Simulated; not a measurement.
# Bands by layer and vacuum level of monolayer T-VS2

Wanted: the bands by layer, the work function or ionisation potential, and valence spectra of monolayer T-VS2.

Calculated with an electronic-structure code; DFT, PBEsol, plane-wave PAW, default files, scalar-relativistic.

## 1. The starting structure

The cell holds 3 atoms: 2 S and 1 V. Its edges and angles: a = 3.269 Å, b = 3.269 Å, c = 17.846 Å, α = 90.0°, β = 90.0°, γ = 120.0°. It derives from VS2. How the cell was made: sheets cut from a layered crystal; 1 sheet. Regions: L1, 1 atom (1 S); L2, 1 atom (1 V); L3, 1 atom (1 S). Vacuum lies along c.

## 2. Relaxing the atoms

The cut or typed positions aren't at rest, and spectra shift with geometry, so the relaxation comes first. A dispersion term is on.

Contents of input.yaml:

```yaml
crystal:
  lattice:
    - [3.268549883, 0.0, 0.0]
    - [-1.634274942, 2.830647232, 0.0]
    - [0.0, 0.0, 17.8461422402]
  atoms:
    - { symbol: S, position: [0.333333333, 0.666666667, 0.579741106] }
    - { symbol: V, position: [0.666666667, 0.333333333, 0.5], spin: 2.0 }
    - { symbol: S, position: [0.0, 0.0, 0.420258894] }
magnetization:
  spin_polarized: true
kpoints:
  mp_grid: { grid: [12, 12, 1] }
scf:
  occupations: { method: fermi_dirac, width: 0.05 }
  n_extra_bands: 8
hamiltonian:
  xc: pbesol
  pseudopotentials: { kind: paw }
  dispersion: d3bj
output:
  forces: true
  write_potential: true
  volumetric_format: []
relax:
  f_tol: 0.03
  max_steps: 45
```

Launch:

```
> dft run input.yaml --threads 2 --pin off --max-ram 4096MiB --backend cpu --events-out ev --progress --plain --runs-dir out
```

Numbers of over 12 decimals in the logs are rounded to 6 here.

The log of the run:

```text
scf.n_extra_bands = 8 over 13 filled bands (N_el = 25.0): the run solves 21 bands
Engine: dft, aarch64-unknown-linux-gnu
Pseudopotentials: kind: paw
Pseudopotential: S, paw, valence charge 6, recommended cutoff 420 eV (normal), S.paw
Pseudopotential: V, paw, valence charge 13, recommended cutoff 420 eV (normal), V.paw
Functional definition: PBEsol
  exchange = pbesol_x
  correlation = pbesol_c
Crystal: 3 atoms, lattice volume = 165.115 Å³
Basis set: ecut = 420 eV, 3299 PW (Γ), exchange–correlation on 48×48×240 points (8 copies of the dense FFT grid, shifted against one another)
Bands: 21, of which v1, the nominal top of the filled ones, is band 13 counted from 1 (12 counted from 0)
Symmetry: 12 space group operations
Space group: P-3m1 (ITA 164), of the structure as read, at distance tolerance 5.5e-5 Å
Magnetic group: BNS 164.85 (UNI 1315), of the structure as read, at distance tolerance 5.5e-5 Å
k-points: 19 of 144
Non-local potential: S, projectors of the file, l = 0: 2, l = 1: 2, l = 2: 2
Non-local potential: V, projectors of the file, l = 0: 3, l = 1: 2, l = 2: 3, l = 3: 1
PAW form: soft (Blöchl's): semilocal exchange-correlation on the pseudo side does not see the compensation charge
PAW frozen core: S, regenerated for the run's functional, and the local potential with it (the file was generated under x = pbe(κ = 0.804, μ = 0.219515), c = pbe(β = 0.066725))
PAW frozen core: V, regenerated for the run's functional, and the local potential with it (the file was generated under x = pbe(κ = 0.804, μ = 0.219515), c = pbe(β = 0.066725))
PAW one-centre angular grid: S, 110 points (default); XC on 64 Gauss nodes
PAW one-centre angular grid: V, 590 points (default); XC on 64 Gauss nodes
Initial density: superposition of atomic densities (neutral atoms: chi_scale 0, normalization atom)
Starting moments: Σ|m| = 2 μB on 1 of 3 sites
Initial wavefunctions: pseudopotential atomic-orbital guess
Functional: x = pbesol(κ = 0.804, μ = 0.123457), c = pbesol(β = 0.046)
SCF iter   1: F=—  HF=-4659.102851 eV  |F-HF|=—  |Δ(HF+E_count)|=         —  Δρ=3.26e-2 (↑3.26e-2 ↓1.49e-2)  dr2=2.75e0  dr2_m=4.14e-1  M=1.000 μB ∫|m|=1.552 μB  β_m=0.30  ethr=3.10e-3  ⟨swp⟩=9.6  Hψ=5505  notcnv=0  defer=7
Mixer restart at iter 1: flushing history
preconditioner: auto → LDOS  [metal: Δε(μ)=0.033 eV  Ē_g=10.456 eV  σ=0.050 eV  W_gap=0.16  n_scr=10 (ndim 8)  ℏωp=11.9 eV  f_vac=0.629  D(μ)=0.70/eV (n_scr^D=4)]
spin=Collinear: LDOS preconditioning applied to the charge; magnetization (m = ρ↑ − ρ↓) channel mixes plain (no charge-response kernel on spin).
SCF iter   2: F=—  HF=-4658.330149 eV  |F-HF|=—  |Δ(HF+E_count)|=   7.73e-1  Δρ=1.83e-2 (↑1.83e-2 ↓9.50e-3)  dr2=6.64e-1  dr2_m=1.77e-1  M=1.007 μB ∫|m|=1.577 μB  β_m=0.44  ethr=3.10e-3  ⟨swp⟩=2.7  Hψ=1658  notcnv=0  defer=109
preconditioner: auto → none  [insulator: Δε(μ)=0.170 eV  Ē_g=10.045 eV  σ=0.050 eV  W_gap=0.65  n_scr=10 (ndim 8)  ℏωp=11.9 eV  f_vac=0.635  D(μ)=0.54/eV (n_scr^D=4)  ε∞_Penn≈2.4]
SCF iter   3: F=—  HF=-4658.210894 eV  |F-HF|=—  |Δ(HF+E_count)|=   1.19e-1  Δρ=8.64e-3 (↑3.43e-3 ↓8.64e-3)  dr2=3.05e-1  dr2_m=2.17e-2  M=1.002 μB ∫|m|=1.541 μB  β_m=0.40  ethr=2.65e-3  ⟨swp⟩=2.6  Hψ=1380  notcnv=0  defer=109
SCF iter   4: F=—  HF=-4658.279464 eV  |F-HF|=—  |Δ(HF+E_count)|=   6.86e-2  Δρ=5.11e-3 (↑5.11e-3 ↓4.44e-3)  dr2=1.43e-2  dr2_m=2.96e-2  M=0.962 μB ∫|m|=1.475 μB  β_m=0.50  ethr=1.22e-3  ⟨swp⟩=2.7  Hψ=1391  notcnv=0  defer=94
SCF iter   5: F=—  HF=-4658.388161 eV  |F-HF|=—  |Δ(HF+E_count)|=         —  Δρ=9.32e-3 (↑9.32e-3 ↓7.03e-3)  dr2=1.07e-2  dr2_m=1.00e-1  M=0.733 μB ∫|m|=1.015 μB  β_m=0.50  ethr=5.71e-5  ⟨swp⟩=2.8  Hψ=1583  notcnv=0  defer=94
SCF iter   6: F=—  HF=-4658.358656 eV  |F-HF|=—  |Δ(HF+E_count)|=   2.95e-2  Δρ=5.36e-3 (↑5.36e-3 ↓1.84e-3)  dr2=3.57e-2  dr2_m=1.73e-2  M=0.698 μB ∫|m|=0.940 μB  β_m=0.65  ethr=4.29e-5  ⟨swp⟩=3.1  Hψ=1605  notcnv=0  defer=94
SCF iter   7: F=—  HF=-4658.369474 eV  |F-HF|=—  |Δ(HF+E_count)|=   1.08e-2  Δρ=2.27e-3 (↑2.27e-3 ↓1.67e-3)  dr2=1.10e-3  dr2_m=5.82e-3  M=0.668 μB ∫|m|=0.881 μB  β_m=0.79  ethr=4.29e-5  ⟨swp⟩=2.0  Hψ=1584  notcnv=0  defer=95
SCF iter   8: F=—  HF=-4658.370252 eV  |F-HF|=—  |Δ(HF+E_count)|=   7.77e-4  Δρ=7.93e-4 (↑7.93e-4 ↓5.28e-4)  dr2=2.00e-4  dr2_m=6.50e-4  M=0.622 μB ∫|m|=0.805 μB  β_m=0.90  ethr=4.39e-6  ⟨swp⟩=2.9  Hψ=1620  notcnv=0  defer=88
SCF iter   9: F=—  HF=-4658.370303 eV  |F-HF|=—  |Δ(HF+E_count)|=   5.11e-5  Δρ=1.45e-4 (↑1.45e-4 ↓8.80e-5)  dr2=1.45e-5  dr2_m=1.89e-5  M=0.593 μB ∫|m|=0.764 μB  β_m=0.95  ethr=8.00e-7  ⟨swp⟩=2.3  Hψ=1380  notcnv=0  defer=88
SCF iter  10: F=—  HF=-4658.370309 eV  |F-HF|=—  |Δ(HF+E_count)|=   5.87e-6  Δρ=4.04e-5 (↑4.04e-5 ↓3.29e-5)  dr2=7.30e-7  dr2_m=1.96e-6  M=0.586 μB ∫|m|=0.754 μB  β_m=0.97  ethr=5.81e-8  ⟨swp⟩=2.1  Hψ=1300  notcnv=0  defer=88
SCF iter  11: F=—  HF=-4658.370309 eV  |F-HF|=—  |Δ(HF+E_count)|=   1.94e-8  Δρ=1.04e-5 (↑1.04e-5 ↓2.45e-6)  dr2=1.31e-7  dr2_m=4.90e-8  M=0.584 μB ∫|m|=0.752 μB  β_m=0.90  ethr=2.92e-9  ⟨swp⟩=2.5  Hψ=1406  notcnv=0  defer=88
SCF iter  12: F=-4658.370309 eV  HF=-4658.370309 eV  |F-HF|=9.78e-9  |Δ(HF+E_count)|=   4.30e-8  Δρ=1.67e-6 (↑1.67e-6 ↓8.89e-7)  dr2=1.18e-8  dr2_m=1.48e-9  M=0.584 μB ∫|m|=0.752 μB  ethr=5.22e-10  ⟨swp⟩=7.9  Hψ=4896  notcnv=0
SCF 1 converged in 12 iterations: F = -4658.370309 eV  dr2 = 1.18e-8
  greatest PAW one-centre occupation: 1.000 electrons in one spin orbital (limit 2), on the V atom at site 1 (counted from 0), in its partial waves of l = 0
relax step   1: F+E_penalty+E_count = -4658.37030865 eV  Δ(F+E_penalty+E_count) = +0.000e0 eV  max|allowed force component| = 1.710e-1 eV/Å  Δτ_max = 0.0000 Å  (12 SCF iters, dr2 threshold 2.25e-5 eV, accepted)
Initial density: handed on by an earlier stage of this run
Starting moments: Σ|m| = 2 μB on 1 of 3 sites; this step starts from the density that it was given
Initial wavefunctions: those handed on with the density
iter 1 solved again at ethr=1.54e-6 eV; its pass at ethr=3.10e-3 eV (dr2=3.84e-4 eV) is discarded
SCF iter   1: F=—  HF=-4658.372278 eV  |F-HF|=—  |Δ(HF+E_count)|=         —  Δρ=2.88e-4 (↑2.88e-4 ↓2.31e-4)  dr2=4.00e-4  dr2_m=6.27e-6  M=0.588 μB ∫|m|=0.750 μB  β_m=0.65  ethr=1.54e-6  ⟨swp⟩=3.2  Hψ=3159  notcnv=0  defer=68
preconditioner: auto → LDOS  [metal: Δε(μ)=0.060 eV  Ē_g=9.697 eV  σ=0.050 eV  W_gap=0.29  n_scr=10 (ndim 8)  ℏωp=11.9 eV  f_vac=0.644  D(μ)=2.14/eV (n_scr^D=8)]
spin=Collinear: LDOS preconditioning applied to the charge; magnetization (m = ρ↑ − ρ↓) channel mixes plain (no charge-response kernel on spin).
SCF iter   2: F=—  HF=-4658.372343 eV  |F-HF|=—  |Δ(HF+E_count)|=   6.54e-5  Δρ=1.04e-4 (↑1.04e-4 ↓9.24e-5)  dr2=7.01e-5  dr2_m=1.13e-6  M=0.589 μB ∫|m|=0.750 μB  β_m=0.46  ethr=1.54e-6  ⟨swp⟩=2.0  Hψ=1116  notcnv=0  defer=68
SCF iter   3: F=—  HF=-4658.372390 eV  |F-HF|=—  |Δ(HF+E_count)|=   4.65e-5  Δρ=5.91e-5 (↑5.91e-5 ↓5.82e-5)  dr2=1.68e-5  dr2_m=4.61e-7  M=0.589 μB ∫|m|=0.750 μB  β_m=0.52  ethr=2.80e-7  ⟨swp⟩=2.4  Hψ=1062  notcnv=0  defer=68
SCF iter   4: F=—  HF=-4658.372416 eV  |F-HF|=—  |Δ(HF+E_count)|=   2.57e-5  Δρ=2.19e-5 (↑1.44e-5 ↓2.19e-5)  dr2=6.47e-7  dr2_m=1.33e-7  M=0.589 μB ∫|m|=0.750 μB  β_m=0.69  ethr=6.73e-8  ⟨swp⟩=2.3  Hψ=1121  notcnv=0  defer=68
iter 5 did not close the SCF: its close was put off for a magnetic moment that had not settled (scf_convergence_deferred on its scf_iter line)
SCF iter   5: F=-4658.372422 eV  HF=-4658.372421 eV  |F-HF|=3.31e-7  |Δ(HF+E_count)|=   5.67e-6  Δρ=5.48e-6 (↑3.20e-6 ↓5.48e-6)  dr2=3.78e-8  dr2_m=1.78e-8  M=0.590 μB ∫|m|=0.751 μB  β_m=0.85  ethr=2.59e-9  ⟨swp⟩=8.2  Hψ=5182  notcnv=0
SCF iter   6: F=-4658.372422 eV  HF=-4658.372422 eV  |F-HF|=1.73e-8  |Δ(HF+E_count)|=   3.66e-7  Δρ=2.90e-6 (↑2.90e-6 ↓1.70e-6)  dr2=3.94e-9  dr2_m=7.38e-9  M=0.590 μB ∫|m|=0.751 μB  ethr=1.51e-10  ⟨swp⟩=6.9  Hψ=4615  notcnv=0
SCF 2 converged in 6 iterations: F = -4658.372422 eV  dr2 = 3.94e-9
relax step   2: F+E_penalty+E_count = -4658.37242169 eV  Δ(F+E_penalty+E_count) = -2.113e-3 eV  max|allowed force component| = 5.577e-3 eV/Å  Δτ_max = 0.0127 Å  (6 SCF iters, dr2 threshold 1.83e-6 eV, accepted)
iter 1 solved again at ethr=2.05e-11 eV; its pass at ethr=3.10e-3 eV (dr2=5.12e-9 eV) is discarded
SCF iter   1: F=—  HF=-4658.372422 eV  |F-HF|=—  |Δ(HF+E_count)|=         —  Δρ=6.29e-6 (↑6.29e-6 ↓4.84e-6)  dr2=5.10e-9  dr2_m=4.62e-8  M=0.590 μB ∫|m|=0.751 μB  β_m=0.65  ethr=2.05e-11  ⟨swp⟩=1.0  Hψ=2518  notcnv=0  defer=68
preconditioner: auto → LDOS  [metal: Δε(μ)=0.060 eV  Ē_g=9.691 eV  σ=0.050 eV  W_gap=0.29  n_scr=10 (ndim 8)  ℏωp=11.9 eV  f_vac=0.644  D(μ)=2.13/eV (n_scr^D=8)]
spin=Collinear: LDOS preconditioning applied to the charge; magnetization (m = ρ↑ − ρ↓) channel mixes plain (no charge-response kernel on spin).
iter 2 did not close the SCF: its close was put off for a magnetic moment that had not settled (scf_convergence_deferred on its scf_iter line)
SCF iter   2: F=-4658.372422 eV  HF=-4658.372422 eV  |F-HF|=1.26e-8  |Δ(HF+E_count)|=   2.15e-9  Δρ=1.71e-6 (↑1.49e-6 ↓1.71e-6)  dr2=3.44e-10  dr2_m=3.76e-9  M=0.590 μB ∫|m|=0.751 μB  β_m=0.65  ethr=2.04e-11  ⟨swp⟩=6.2  Hψ=4255  notcnv=0
SCF iter   3: F=-4658.372422 eV  HF=-4658.372422 eV  |F-HF|=3.71e-9  |Δ(HF+E_count)|=   1.51e-8  Δρ=1.09e-6 (↑1.09e-6 ↓3.02e-7)  dr2=1.95e-9  dr2_m=6.21e-10  M=0.590 μB ∫|m|=0.752 μB  ethr=1.38e-12  ⟨swp⟩=5.7  Hψ=4363  notcnv=0
SCF 3 converged in 3 iterations: F = -4658.372422 eV  dr2 = 1.95e-9
relax step   3: F+E_penalty+E_count = -4658.37242171 eV  Δ(F+E_penalty+E_count) = -1.462e-8 eV  max|allowed force component| = 5.575e-3 eV/Å  Δτ_max = 0.0000 Å  (3 SCF iters, accepted)
NSCF: frozen V_eff on 19 k-points
the band table was solved once a step of the walk had ended and its energy, with any forces and stress, was formed, with the checks that follow a solve (6880 applications of the Hamiltonian). They found nothing against the state; the energy, forces and stress were not computed again (output.eigenvalues in the input reference)
WARN: The output density's exchange-correlation potential varies sharply where the density is thin. Do not read a vacuum level from v_tot or v_xc, or from such a field of the output density. On a cell that repeats whose density bears no net charge and no dipole along the vacuum's axis use v_es (v_loc + v_h of the components); under efield.dipole_correction with no amplitude use v_es + v_field, which holds any externa [...]
SCF converged after 3 iterations
Magnetization: 0.5905 μB (12.7952 up, 12.2048 down)
Absolute magnetization: 0.7513 μB (∫|ρ↑−ρ↓|, with the PAW one-centre terms)
Spin contamination: 0.0163 ħ² per cell (⟨S²⟩ above its minimum at these occupations)
Per-site moments (μB) at R_I (Å): [(-0.024476, 0.971804), (0.531050, 0.971804), (-0.024476, 0.971804)]
Free energy (F): -4658.372422 eV
Harris-Foulkes:  -4658.372422 eV  (|F-HF|=3.71e-9)
Internal energy: -4658.355673 eV  (E = F + TS)
E sigma→0 (E₀):  -4658.364047 eV
Entropy (-TS):   -0.016749 eV (-5.583 meV/atom)
Fermi energy:    -1.026157 eV
--- Per-component energies (eV) ---
  E_band       = -476.410213
  E_kinetic    = 547.547930
  E_local      = -12698.503811  (includes V_loc(G=0)·N_el)
  E_nonlocal   = 11.817493
  E_hartree    = 6103.381348
  E_xc         = -321.093011
  E_vxc        = -338.705433  (∫ρ·V_xc dr)
  E_paw        = -2253.535402  (= ΣΔE_a)
  E_vpaw       = -205.326255  (= ΣTr[D̂ρ^β])
  E_aug_tail   = 0.000260  (compensation charges beyond the density's cutoff)
  E_ewald      = 3952.386333
  E_disp       = -0.630389  (pairwise vdW)
  E_core_change = 0.273578  (= ΣΔE_core)
  E_smearing   = -0.016749  (= −TS)
  E_closure    = -0.000000  (closes the sum)
  Σ components = -4658.372422   (vs F -4658.372422, Δ=0.00e0)
--- Forces (eV/Å), atoms counted from 1 ---
  atom   1  S      0.00000000     0.00000000     0.00557519
  atom   2  V      0.00000000    -0.00000000     0.00000000
  atom   3  S      0.00000000    -0.00000000    -0.00557519
  max |Σ_I F_I| component: 1.18e-28 eV/Å
--- Band table (eV; the first three rows and the last of 38) ---
  k-point 0 ↑: bands = [... 9 lower, -2.8034, -1.5535, -1.5535, -0.9060, -0.8259, -0.8259, 2.2445, 2.2445, ... 4 higher]
  k-point 1 ↑: bands = [... 9 lower, -2.5771, -2.0437, -1.8483, -1.1783, -0.5782, -0.4893, 1.8834, 2.1597, ... 4 higher]
  k-point 2 ↑: bands = [... 9 lower, -3.1806, -2.2778, -2.2769, -1.3437, -0.3023, -0.2577, 1.3396, 2.0103, ... 4 higher]
  k-point 18 ↓: bands = [... 9 lower, -4.1830, -3.7599, -3.7599, -0.1499, 0.1972, 0.1972, 1.7951, 1.7951, ... 4 higher]
--- Relaxed structure (3 steps of the walk, 3 accepted, 0 SCFs on fresh bases) ---
  F+E_penalty+E_count = -4658.37242171 eV   max|allowed force component| = 5.575e-3 eV/Å
  atoms:
    - { symbol: S, position: [0.333333, 0.666667, 0.579028] }
    - { symbol: V, position: [0.666667, 0.333333, 0.500000] }
    - { symbol: S, position: [0, 0, 0.420972] }
```

Elapsed: 12 s, on 2 threads of Arm Neoverse V1, shared host; peak memory 0.49 GiB; 23 s of CPU time.

The steps of the relaxation:

```csv
step,energy less that of the first step (eV),largest force component (eV/Å)
1,0.0000,0.1710
2,-0.0021,0.0056
3,-0.0021,0.0056
```

Forces are held to the 12 operations that the run works with; a distortion that breaks them can't arise in this run.

The atoms that moved most (Å):

```csv
atom,dx,dy,dz,length
S1,0.000,0.000,-0.013,0.013
S3,0.000,0.000,0.013,0.013
```

Final coordinates:

```xyz
3
Lattice="3.2685 0.0000 0.0000 -1.6343 2.8306 0.0000 0.0000 0.0000 17.8461" Properties=species:S:1:pos:R:3
S     0.0000    1.8871   10.3334
V     1.6343    0.9435    8.9231
S     0.0000    0.0000    7.5127
```

Numbers from this step:

```
free energy               : -4658.3724 eV
energy at zero smearing   : -4658.3640 eV
smearing term TS          : 0.01675 eV
Fermi energy              : -1.026 eV
magnetization             : 0.5905 μB
absolute magnetization    : 0.7513 μB
site moments              : -0.02448, 0.5310, -0.02448 μB
symmetry operations       : 12
work function, upper face : 5.616 eV
work function, lower face : 5.616 eV
```

The relaxation ends 0.7 meV an atom lower, with a largest force component of 0.0056 eV/Å.

## 3. Layer-resolved bands, DOS and potential

The main run: bands along the zone's path, the projected DOS and the planar potential.

Contents of input.yaml:

```yaml
crystal:
  lattice:
    - [3.2685498829, 3.0e-10, 0.0]
    - [-1.6342749417, 2.830647232, 0.0]
    - [0.0, 0.0, 17.8461422402]
  atoms:
    - { symbol: S, position: [0.3333333333, 0.6666666667, 0.5790280462] }
    - { symbol: V, position: [0.6666666667, 0.3333333333, 0.5], spin: 2.0 }
    - { symbol: S, position: [0.0, 0.0, 0.4209719538] }
magnetization:
  spin_polarized: true
kpoints:
  mp_grid: { grid: [12, 12, 1] }
scf:
  occupations: { method: fermi_dirac, width: 0.05 }
  n_extra_bands: 8
hamiltonian:
  xc: pbesol
  pseudopotentials: { kind: paw }
output:
  forces: true
  write_potential: true
  volumetric_format: []
  efg: { contact_densities: true }
  dos:
    projected: true
    de: 0.05
    e_range: [-30, 12]
    method: { smearing: { sigma: 0.15, scheme: gaussian } }
  eigenstates:
    kpoints:
      - [0.33333333, 0.33333333, 0.0]
      - [0.31666667, 0.31666667, 0.0]
      - [0.3, 0.3, 0.0]
      - [0.28333333, 0.28333333, 0.0]
      - [0.26666667, 0.26666667, 0.0]
      - [0.25, 0.25, 0.0]
      # [... 40 more points ...]
      - [0.36666667, 0.26666667, 0.0]
      - [0.35, 0.3, 0.0]
    e_range: [-8.0, 4.0]
    unfold:
      supercell_matrix: [[1, 0, 0], [0, 1, 0], [0, 0, 1]]
      layers:
        axis: 3
        edges: [0.196121, 0.440194, 0.460129, 0.539871, 0.559806, 0.803879]
```

The log of the run:

```text
[...]
Crystal: 3 atoms, lattice volume = 165.115 Å³
Basis set: ecut = 420 eV, 3299 PW (Γ), exchange–correlation on 48×48×240 points (8 copies of the dense FFT grid, shifted against one another)
Bands: 21, of which v1, the nominal top of the filled ones, is band 13 counted from 1 (12 counted from 0)
Symmetry: 12 space group operations
[...]
k-points: 19 of 144
[...]
Starting moments: Σ|m| = 2 μB on 1 of 3 sites
[...]
SCF iter   1: F=—  HF=-4659.302337 eV  |F-HF|=—  |Δ(HF+E_count)|=         —  Δρ=4.86e-2 (↑4.86e-2 ↓1.93e-2)  dr2=3.17e0  dr2_m=1.41e0  M=0.536 μB ∫|m|=0.652 μB  β_m=0.30  ethr=3.10e-3  ⟨swp⟩=9.6  Hψ=5475  notcnv=0  defer=8
[...]
SCF iter  12: F=-4657.742032 eV  HF=-4657.742032 eV  |F-HF|=7.28e-11  |Δ(HF+E_count)|=  9.57e-10  Δρ=6.92e-8 (↑6.92e-8 ↓5.97e-8)  dr2=1.57e-11  dr2_m=3.14e-12  M=0.591 μB ∫|m|=0.752 μB  ethr=1.56e-12  ⟨swp⟩=14.7  Hψ=5804  notcnv=0
SCF 1 converged in 12 iterations: F = -4657.742032 eV  dr2 = 1.57e-11
[...]
NSCF: frozen V_eff on 48 k-points
SCF converged after 12 iterations
Magnetization: 0.5906 μB (12.7953 up, 12.2047 down)
Absolute magnetization: 0.7515 μB (∫|ρ↑−ρ↓|, with the PAW one-centre terms)
[...]
Per-site moments (μB) at R_I (Å): [(-0.024484, 0.971804), (0.531192, 0.971804), (-0.024484, 0.971804)]
Free energy (F): -4657.742032 eV
[...]
Internal energy: -4657.725288 eV  (E = F + TS)
E sigma→0 (E₀):  -4657.733660 eV
Entropy (-TS):   -0.016744 eV (-5.581 meV/atom)
Fermi energy:    -1.026129 eV
[...]
--- Forces (eV/Å), atoms counted from 1 ---
  atom   1  S      0.00000000     0.00000000     0.04732229
  atom   2  V      0.00000000     0.00000000     0.00000000
  atom   3  S     -0.00000000    -0.00000000    -0.04732229
  max |Σ_I F_I| component: 4.63e-18 eV/Å
--- PAW observables at the nuclei: V_zz in 10²¹ V/m², potentials from the cell's mean, atoms counted from 1 ---
  atom   1  S  V_zz =    -5.270707   η = 0.0000   by run symmetry: allowed
            electrostatic potential = -1624.001304 V   contact ρ = 19704.048770 e/Å³   contact ρ_s (e/Å³): all electrons +0.067695, valence +0.053494
  atom   2  V  V_zz =    -4.970849   η = 0.0000   by run symmetry: allowed
[...]
atom   3  S  V_zz =    -5.270707   η = 0.0000   by run symmetry: allowed
[...]
--- Band table (eV; the first three rows and the last of 38) ---
  k-point 0 ↑: bands = [... 9 lower, -2.8034, -1.5536, -1.5536, -0.9060, -0.8259, -0.8259, 2.2445, 2.2445, ... 4 higher]
  k-point 1 ↑: bands = [... 9 lower, -2.5771, -2.0437, -1.8483, -1.1784, -0.5782, -0.4894, 1.8834, 2.1597, ... 4 higher]
  k-point 2 ↑: bands = [... 9 lower, -3.1806, -2.2778, -2.2769, -1.3437, -0.3024, -0.2577, 1.3396, 2.0103, ... 4 higher]
  k-point 18 ↓: bands = [... 9 lower, -4.1830, -3.7599, -3.7599, -0.1497, 0.1973, 0.1973, 1.7951, 1.7951, ... 4 higher]
```

It took 14 s on 2 threads; peak memory 0.52 GiB; 27 s of CPU time.

This step gave:

```
free energy                                    : -4657.7420 eV
energy at zero smearing                        : -4657.7337 eV
smearing term TS                               : 0.01674 eV
magnetization                                  : 0.5906 μB
absolute magnetization                         : 0.7515 μB
site moments                                   : -0.02448, 0.5312, -0.02448 μB
zero of energy                                 : Fermi level
share of occupied states in no projected shell : 0.0115 of the occupied states in the window
DOS at the Fermi level                         : 1.945 states/eV/cell
```

A(k,E), total, spin up over k along the path and E. Zero: Fermi level.

Values in eV⁻¹, 12 rows by 16 columns, each cell a mean:
```
1.56 0.93 0.83 1.44 1.60 0.94 0.35 0.61 1.14 1.22 1.08 0.51 0.38 0.80 1.11 1.58
0.43 0.59 0.72 0.60 0.44 0.28 0.20 0.23 0.40 0.53 0.44 0.39 0.36 0.36 0.41 0.42
2.22 2.13 1.87 1.73 1.79 1.77 1.38 1.63 1.80 1.73 1.66 1.59 1.55 1.65 1.92 2.20
0.70 0.81 1.02 1.11 1.16 1.46 2.81 1.99 1.20 0.96 0.69 0.59 0.62 1.04 0.97 0.72
0.16 0.19 0.36 0.93 1.31 2.14 1.21 1.85 1.95 1.64 1.27 1.32 1.35 0.45 0.20 0.16
0.34 0.71 0.96 0.90 1.52 0.92 0.96 0.87 1.08 0.89 1.44 1.42 1.33 1.45 0.62 0.34
2.34 1.92 1.74 1.62 1.24 1.07 1.44 1.23 1.15 1.46 1.06 1.23 1.37 1.57 2.11 2.34
0.83 1.50 1.47 1.40 1.01 1.04 0.68 0.88 1.05 1.05 1.35 1.13 1.07 1.16 1.45 0.85
2.27 1.55 1.72 1.55 1.22 0.57 0.33 0.42 0.90 1.52 1.44 1.03 0.96 0.97 1.11 2.18
0.59 0.68 0.32 0.17 0.22 0.57 0.77 0.69 0.35 0.18 0.46 0.91 0.67 0.81 0.99 0.65
0.10 0.10 0.08 0.06 0.06 0.07 0.08 0.07 0.06 0.06 0.08 0.21 0.51 0.38 0.16 0.10
0.05 0.04 0.04 0.03 0.03 0.03 0.03 0.03 0.03 0.03 0.04 0.05 0.07 0.06 0.05 0.05
```
Columns: k along the path (Å⁻¹) from 0 to 3.03; rows upwards: E (eV) from -7.7 to 2.86.

(Part 1 of 2 ends here.)

[Logs are printed without paths, hosts, clocks, repeated set-up lines and the standing remarks that a program may print on its own settings, such as how far it seeks lower states.]

[Hosts, paths, dates, database ids (printed as entryN), source tags and the programs' standing remarks are cut or masked in the printed files.]

[Maps of the electrostatic potential energy from the program leave out the sawtooth potential of an applied field or a dipole correction, so their vacuum need not be flat; work functions include it.]
